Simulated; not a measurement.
## The substitutional impurity Ba_K in KF (Fm-3m) at charge +1

One charge state (+1) of a substitutional impurity in KF (Fm-3m), run in a cell of 54 host atoms with 1 K taken out and 1 Ba put in.

Method: plane-wave PAW DFT, PBEsol; relaxation and single points of a defect supercell at fixed charge in a uniform background.

## (1) The structure

The cell holds 54 atoms: 26 K, 27 F and 1 Ba. Cell: a = 11.262 Å, b = 11.262 Å, c = 11.262 Å, α = 60.0°, β = 60.0°, γ = 60.0°. It derives from KF (space group Fm-3m). Nearest the centre at fractional (0.667, 0.667, 0.333): Ba51 at 0.00 Å, F28 at 2.65 Å, F34 at 2.65 Å, F32 at 2.65 Å, F44 at 2.65 Å, F46 at 2.65 Å, F50 at 2.65 Å, K13 at 3.75 Å. The cell carries charge +1.

Structure file:

```xyz
54
Lattice="0.0000 7.9632 7.9632 7.9632 0.0000 7.9632 7.9632 7.9632 0.0000" Properties=species:S:1:pos:R:3 pbc="T T T"
K     0.0000    0.0000    0.0000
F     2.6544    2.6544    2.6544
K     2.6544    2.6544    0.0000
F     5.3088    5.3088    2.6544
K     5.3088    5.3088    0.0000
F     7.9632    7.9632    2.6544
K     2.6544    0.0000    2.6544
F     5.3088    2.6544    5.3088
K     5.3088    2.6544    2.6544
F     7.9632    5.3088    5.3088
K     7.9632    5.3088    2.6544
F    10.6177    7.9632    5.3088
K     5.3088    0.0000    5.3088
F     7.9632    2.6544    7.9632
K     7.9632    2.6544    5.3088
F    10.6177    5.3088    7.9632
K    10.6177    5.3088    5.3088
F    13.2721    7.9632    7.9632
K     0.0000    2.6544    2.6544
F     2.6544    5.3088    5.3088
K     2.6544    5.3088    2.6544
F     5.3088    7.9632    5.3088
K     5.3088    7.9632    2.6544
F     7.9632   10.6177    5.3088
K     2.6544    2.6544    5.3088
F     5.3088    5.3088    7.9632
K     5.3088    5.3088    5.3088
F     7.9632    7.9632    7.9632
K     7.9632    7.9632    5.3088
F    10.6177   10.6177    7.9632
K     5.3088    2.6544    7.9632
F     7.9632    5.3088   10.6177
K     7.9632    5.3088    7.9632
F    10.6177    7.9632   10.6177
K    10.6177    7.9632    7.9632
F    13.2721   10.6177   10.6177
K     0.0000    5.3088    5.3088
F     2.6544    7.9632    7.9632
K     2.6544    7.9632    5.3088
F     5.3088   10.6177    7.9632
K     5.3088   10.6177    5.3088
F     7.9632   13.2721    7.9632
K     2.6544    5.3088    7.9632
F     5.3088    7.9632   10.6177
K     5.3088    7.9632    7.9632
F     7.9632   10.6177   10.6177
K     7.9632   10.6177    7.9632
F    10.6177   13.2721   10.6177
K     5.3088    5.3088   10.6177
F     7.9632    7.9632   13.2721
Ba    7.9632    7.9632   10.6177
F    10.6177   10.6177   13.2721
K    10.6177   10.6177   10.6177
F    13.2721   13.2721   13.2721
```

Screening for the image-charge correction: ε∞ = 2.02, ε0 = 6.21, computed on the host (DFPT, PBEsol).

The cell's shortest repeat is 11.3 Å.

## (2) Relaxation, PBEsol

Each atom starts 0.05 Å or so off its site in a random direction: a symmetric start keeps its symmetry, and would miss off-centre moves and Jahn–Teller distortions. Forces are taken at one point at (¼, ¼, ¼). The cell holds 1 electron fewer than the neutral one, with a uniform background that keeps it neutral on the whole.

The input, qp1.relax/input.yaml:

```yaml
crystal:
  lattice:
    - [0.0, 2.6544134, 2.6544134]
    - [2.6544134, 0.0, 2.6544134]
    - [2.6544134, 2.6544134, 0.0]
  atoms:
    - { symbol: K, position: [0.0, 0.0, 0.0] }
    - { symbol: F, position: [0.5, 0.5, 0.5] }
  supercell: [3, 3, 3]
  defects: [{ substitution: { at: 50, symbol: Ba } }]
total_charge: 1
basis:
  ecutwfc: 420
  xc_grid: 2
hamiltonian:
  xc: pbesol
  pseudopotentials: { kind: paw, paw: { folder: soft_1 }, xc_functional: pbe }
kpoints:
  mp_grid: { grid: [1, 1, 1], shift: [0.25, 0.25, 0.25] }
scf:
  occupations: { method: fixed }
  max_iter: 80
output:
  forces: true
  charged_corrections: { epsilon: 2.02, static_epsilon: 6.21 }
relax:
  f_tol: 0.02
  max_steps: 80
  random_displacement: { amplitude: 0.05, seed: 6285 }
checkpoint:
  write: "../qp1.relax.run"
  compress: false
  write_wavefunctions: true
  write_every: 100000
```

Launch:

```sh
$ dft run input.yaml --threads 4 --pin off --max-ram 7536MiB --backend cpu --events-out ev --progress --plain --runs-dir out
```

Numbers of over 12 decimals in the logs are rounded to 6 here.

Output:

```text
[... repeated set-up lines and file paths are left out, and long positions are rounded to six places ...]
Engine: dft, x86_64-unknown-linux-gnu
Pseudopotentials: kind: paw
Pseudopotential: K, paw, valence charge 9, recommended cutoff 420 eV (normal), soft_1/K.paw
Pseudopotential: F, paw, valence charge 7, recommended cutoff 420 eV (normal), soft_1/F.paw
Pseudopotential: Ba, paw, valence charge 10, recommended cutoff 420 eV (normal), soft_1/Ba.paw
Functional definition: PBEsol
  exchange = pbesol_x
  correlation = pbesol_c
Crystal: 54 atoms, lattice volume = 1009.949 Å³
Basis set: ecut = 420 eV, 19795 PW (Γ), exchange–correlation on 160×160×160 points (8 copies of the dense FFT grid, shifted against one another)
Bands: 270, of which v1, the nominal top of the filled ones, is band 216 counted from 1 (215 counted from 0)
Symmetry: 1 space group operations
k-points: 1
Non-local potential: K, projectors of the file, l = 0: 3, l = 1: 2, l = 2: 2
Non-local potential: F, projectors of the file, l = 0: 2, l = 1: 2, l = 2: 1
Non-local potential: Ba, projectors of the file, l = 0: 3, l = 1: 2, l = 2: 2, l = 3: 2
PAW form: soft (Blöchl's): semilocal exchange-correlation on the pseudo side does not see the compensation charge
PAW frozen core: K, regenerated for the run's functional, and the local potential with it (the file was generated under x = pbe(κ = 0.804, μ = 0.219515), c = pbe(β = 0.066725))
PAW frozen core: F, regenerated for the run's functional, and the local potential with it (the file was generated under x = pbe(κ = 0.804, μ = 0.219515), c = pbe(β = 0.066725))
PAW frozen core: Ba, regenerated for the run's functional, and the local potential with it (the file was generated under x = pbe(κ = 0.804, μ = 0.219515), c = pbe(β = 0.066725))
PAW one-centre angular grid: K, 110 points (default); XC on 64 Gauss nodes
PAW one-centre angular grid: F, 110 points (default); XC on 64 Gauss nodes
PAW one-centre angular grid: Ba, 194 points (default); XC on 64 Gauss nodes
Initial density: superposition of atomic densities (chi_scale 0.1, normalization cell, long waves kept (reshape's long-wave potential 0.09 eV rms))
Initial wavefunctions: pseudopotential atomic-orbital guess
Functional: x = pbesol(κ = 0.804, μ = 0.123457), c = pbesol(β = 0.046)
SCF iter   1: F=—  HF=-67057.882527 eV  |F-HF|=—  |Δ(HF+E_count)|=         —  Δρ=2.08e-1  dr2=3.82e2  ethr=3.10e-3  ⟨swp⟩=6.0  Hψ=863  notcnv=0  defer=50
preconditioner: auto → Resta (q_TF=auto, 2.368 Å⁻¹)  ε∞=3.3  [insulator: Δε(μ)=2.416 eV  Ē_g=15.078 eV  n_scr=258 (ndim 8)  ℏωp=22.7 eV  f_vac=0.000  ε∞_Penn≈3.3]
SCF iter   2: F=—  HF=-66984.467361 eV  |F-HF|=—  |Δ(HF+E_count)|=    7.34e1  Δρ=1.04e-1  dr2=6.01e1  ethr=3.10e-3  ⟨swp⟩=5.0  Hψ=675  notcnv=0  defer=50
SCF iter   3: F=—  HF=-66969.990037 eV  |F-HF|=—  |Δ(HF+E_count)|=    1.45e1  Δρ=2.48e-2  dr2=5.74e0  ethr=3.10e-3  ⟨swp⟩=3.0  Hψ=418  notcnv=0  defer=49
SCF iter   4: F=—  HF=-66969.416095 eV  |F-HF|=—  |Δ(HF+E_count)|=   5.74e-1  Δρ=8.32e-3  dr2=6.62e-1  ethr=1.33e-3  ⟨swp⟩=3.0  Hψ=511  notcnv=0  defer=50
SCF iter   5: F=—  HF=-66969.483559 eV  |F-HF|=—  |Δ(HF+E_count)|=   6.75e-2  Δρ=2.36e-3  dr2=4.03e-2  ethr=1.53e-4  ⟨swp⟩=3.0  Hψ=394  notcnv=0  defer=52
SCF iter   6: F=—  HF=-66969.498322 eV  |F-HF|=—  |Δ(HF+E_count)|=   1.48e-2  Δρ=1.60e-3  dr2=1.71e-2  ethr=9.33e-6  ⟨swp⟩=3.0  Hψ=409  notcnv=0  defer=52
SCF iter   7: F=—  HF=-66969.496495 eV  |F-HF|=—  |Δ(HF+E_count)|=   1.83e-3  Δρ=3.95e-4  dr2=1.85e-3  ethr=3.97e-6  ⟨swp⟩=2.0  Hψ=473  notcnv=0  defer=52
SCF iter   8: F=—  HF=-66969.499484 eV  |F-HF|=—  |Δ(HF+E_count)|=   2.99e-3  Δρ=6.72e-5  dr2=6.46e-5  ethr=4.29e-7  ⟨swp⟩=2.0  Hψ=386  notcnv=0  defer=52
SCF iter   9: F=-66969.499542 eV  HF=-66969.499544 eV  |F-HF|=1.90e-6  |Δ(HF+E_count)|=   5.93e-5  Δρ=2.75e-5  dr2=7.36e-6  ethr=2.31e-9  ⟨swp⟩=4.0  Hψ=786  notcnv=0
SCF 1 converged in 9 iterations: F = -66969.499542 eV  dr2 = 7.36e-6
  greatest PAW one-centre occupation: 0.987 electrons in one spin orbital (limit 2), on the K atom at site 44 (counted from 0), in its partial waves of l = 0
relax step   1: F+E_penalty+E_count = -66969.49954171 eV  Δ(F+E_penalty+E_count) = +0.000e0 eV  max|allowed force component| = 9.014e-1 eV/Å  Δτ_max = 0.0000 Å  (9 SCF iters, dr2 threshold 1.00e-5 eV, accepted)
[... the SCF cycles and remarks between the steps are left out from here to the last step ...]
relax step   2: F+E_penalty+E_count = -66970.00746287 eV  Δ(F+E_penalty+E_count) = -5.079e-1 eV  max|allowed force component| = 6.358e-1 eV/Å  Δτ_max = 0.1949 Å  (7 SCF iters, dr2 threshold 5.08e-5 eV, accepted)
relax step   3: F+E_penalty+E_count = -66970.16277084 eV  Δ(F+E_penalty+E_count) = -1.553e-1 eV  max|allowed force component| = 1.550e-2 eV/Å  Δτ_max = 0.0784 Å  (6 SCF iters, dr2 threshold 2.53e-5 eV, accepted)
iter 1 solved again at ethr=5.76e-10 eV; its pass at ethr=3.10e-3 eV (dr2=2.49e-6 eV) is discarded
SCF iter   1: F=—  HF=-66970.162731 eV  |F-HF|=—  |Δ(HF+E_count)|=         —  Δρ=1.57e-5  dr2=2.49e-6  ethr=5.76e-10  ⟨swp⟩=1.0  Hψ=727  notcnv=0  defer=51
SCF iter   2: F=—  HF=-66970.162770 eV  |F-HF|=—  |Δ(HF+E_count)|=   3.87e-5  Δρ=9.18e-6  dr2=1.09e-6  ethr=5.76e-10  ⟨swp⟩=2.0  Hψ=373  notcnv=0  defer=51
SCF iter   3: F=—  HF=-66970.162772 eV  |F-HF|=—  |Δ(HF+E_count)|=   1.55e-6  Δρ=8.12e-6  dr2=4.38e-7  ethr=2.52e-10  ⟨swp⟩=2.0  Hψ=411  notcnv=0  defer=51
SCF iter   4: F=-66970.162772 eV  HF=-66970.162772 eV  |F-HF|=1.04e-8  |Δ(HF+E_count)|=   2.86e-8  Δρ=1.24e-6  dr2=6.44e-9  ethr=2.31e-11  ⟨swp⟩=2.0  Hψ=890  notcnv=0
SCF 4 converged in 4 iterations: F = -66970.162772 eV  dr2 = 6.44e-9
relax step   4: F+E_penalty+E_count = -66970.16277155 eV  Δ(F+E_penalty+E_count) = -7.070e-7 eV  max|allowed force component| = 1.551e-2 eV/Å  Δτ_max = 0.0000 Å  (4 SCF iters, accepted)
NSCF: frozen V_eff on 1 k-points
the band table was solved once a step of the walk had ended and its energy, with any forces and stress, was formed, with the checks that follow a solve (1176 applications of the Hamiltonian). They found nothing against the state; [...]
SCF converged after 4 iterations
Free energy (F): -66970.162772 eV
Harris-Foulkes:  -66970.162772 eV  (|F-HF|=1.04e-8)
Internal energy: -66970.162772 eV  (E = F + TS)
E sigma→0 (E₀):  -66970.162772 eV
Fermi energy:    1.735923 eV
--- Per-component energies (eV) ---
  E_band       = -3222.041599
  E_kinetic    = 12134.075052
  E_local      = -29537.924907  (includes V_loc(G=0)·N_el)
  E_nonlocal   = 2804.086048
  E_hartree    = 10610.520669
  E_xc         = -5747.854196
  E_vxc        = -7073.671530  (∫ρ·V_xc dr)
  E_paw        = -30263.364957  (= ΣΔE_a)
  E_vpaw       = -2769.667002  (= ΣTr[D̂ρ^β])
  E_aug_tail   = 0.018701  (compensation charges beyond the density's cutoff)
  E_ewald      = -26973.821589
  E_core_change = 4.102407  (= ΣΔE_core)
  E_smearing   = -0.000000  (= −TS)
  E_closure    = 0.000000  (closes the sum)
  E_deformation_potential = 13.355559  (in the stress; not in F)
  Σ components = -66970.162772   (vs F -66970.162772, Δ=0.00e0)
--- Forces (eV/Å), atoms counted from 1 ---
  atom   1  K     -0.00102075    -0.00193286     0.00851924
  atom   2  F     -0.00857520     0.00469273     0.00078052
  [... 25 atoms left out ...]
  atom  28  F     -0.00284205     0.00003147     0.01480516
  [... 3 atoms left out ...]
  atom  32  F     -0.00059696     0.01546064     0.00003366
  atom  33  K     -0.00006241    -0.00463189    -0.00503721
  atom  34  F     -0.01551339     0.00021488    -0.00047001
  [... 9 atoms left out ...]
  atom  44  F      0.01401926    -0.00096895    -0.00054816
  atom  45  K     -0.00737660     0.00535562    -0.00748292
  atom  46  F     -0.00202632    -0.01419612    -0.00006511
  atom  47  K      0.00290480     0.00806806    -0.00439619
  [... 2 atoms left out ...]
  atom  50  F     -0.00272852    -0.00170534    -0.01079589
  atom  51  Ba    -0.00185184    -0.00150597    -0.00444857
  [... 3 atoms left out ...]
  max |Σ_I F_I| component: 5.56e-6 eV/Å
--- Charged-cell corrections in eV (Makov–Payne, q = +1.000 e, ε = 6.210) ---
  F (periodic)     = -66970.162772  (uncorrected; the corrections below are reported, never added to it)
  E_corr1          = +0.333762  (monopole, q²α_M/2εL)
  F Makov-Payne    = -66969.829010  (F + E_corr1; no measured alignment; for a localised charge, not one spread in a band: unchecked)
  no potential alignment in this run, which stands beside a crystal: run the host's input off dft write-host-input, and read the two finished runs by dft place-levels (neither reads a slab, a wire or a sheet, whose cell leaves a vacuum)
--- Band table (eV) ---
  k-point 0: bands = ["-24.1515", "-24.1173", "-24.1069", "-24.1065", [... 262 left out ...] "12.1825", "12.1844", "12.2707", "12.2995"]
--- Relaxed structure (4 steps of the walk, 4 accepted, 0 SCFs on fresh bases) ---
  F+E_penalty+E_count = -66970.16277155 eV   max|allowed force component| = 1.551e-2 eV/Å
  atoms:
    - { symbol: K, position: [-0.000201, 0.000640, -2.903704602348178e-5] }
    - { symbol: F, position: [0.165391, 0.166921, 0.166586] }
    [... 25 atoms left out ...]
    - { symbol: F, position: [0.505047, 0.506161, 0.494497] }
    [... 3 atoms left out ...]
    - { symbol: F, position: [0.505159, 0.827100, 0.173367] }
    - { symbol: K, position: [0.325960, 0.666520, 0.333796] }
    - { symbol: F, position: [0.505033, 0.827298, 0.494593] }
    [... 9 atoms left out ...]
    - { symbol: F, position: [0.826405, 0.506102, 0.173372] }
    - { symbol: K, position: [0.665807, 0.327109, 0.333638] }
    - { symbol: F, position: [0.826332, 0.506098, 0.494537] }
    - { symbol: K, position: [0.665786, 0.326806, 0.673502] }
    [... 2 atoms left out ...]
    - { symbol: F, position: [0.826309, 0.827105, 0.173592] }
    - { symbol: Ba, position: [0.665770, 0.666690, 0.334006] }
    [... 3 atoms left out ...]
```

The job ended after 58 s (4 threads of Intel Xeon Platinum 8259CL at 2.50GHz (Skylake/Cascade Lake), shared host; peak memory 1.9 GiB; 3.5 min of CPU time).

Step by step:

| step | energy less that of the first step (eV) | largest force component (eV/Å) |
| --- | --- | --- |
| 1 | 0.0000 | 0.9014 |
| 2 | -0.5079 | 0.6358 |
| 3 | -0.6632 | 0.0155 |
| 4 | -0.6632 | 0.0155 |

The atoms that moved most (Å, from the sites as typed, ahead of the random displacement, the mean shift of all atoms taken out):

| atom | dx | dy | dz | length |
| --- | --- | --- | --- | --- |
| F44 | 0.098 | 0.001 | 0.001 | 0.098 |
| F50 | 0.002 | 0.002 | -0.098 | 0.098 |
| F32 | 0.000 | 0.097 | -0.001 | 0.097 |
| F28 | 0.002 | -0.001 | 0.097 | 0.097 |
| F46 | 0.001 | -0.096 | 0.000 | 0.096 |
| F34 | -0.095 | 0.000 | -0.001 | 0.095 |
| K9 | -0.054 | 0.052 | 0.001 | 0.075 |
| K53 | 0.054 | 0.051 | 0.002 | 0.074 |

The largest force component ends at 0.0155 eV/Å, within the tolerance of 0.02 eV/Å. The energy fell by 0.66 eV, counted from the randomly displaced start.

Neighbours of Ba51 at the end:

| atom | distance (Å) |
| --- | --- |
| F50 | 2.556 |
| F46 | 2.557 |
| F34 | 2.558 |
| F44 | 2.558 |
| F32 | 2.558 |
| F28 | 2.558 |
| K21 | 3.825 |
| K37 | 3.825 |
| K39 | 3.825 |
| K15 | 3.825 |
| K47 | 3.825 |
| K35 | 3.826 |
| K53 | 3.826 |
| K45 | 3.826 |
| K49 | 3.827 |
| K13 | 3.829 |

(Continued in part 2 of 2.)

[Logs are printed without paths, hosts, clocks, repeated set-up lines and the standing remarks that a program may print on its own settings, such as how far it seeks lower states.]

[Hosts, paths, dates, database ids (printed as entryN), source tags and the programs' standing remarks are cut or masked in the printed files.]

[A defect's name tells the site on which it was built; relaxed atoms can leave that site.]

[For some hosts the program warned that the k-mesh of the response run may be too coarse for force constants and the static dielectric constant; such warnings are not shown here.]
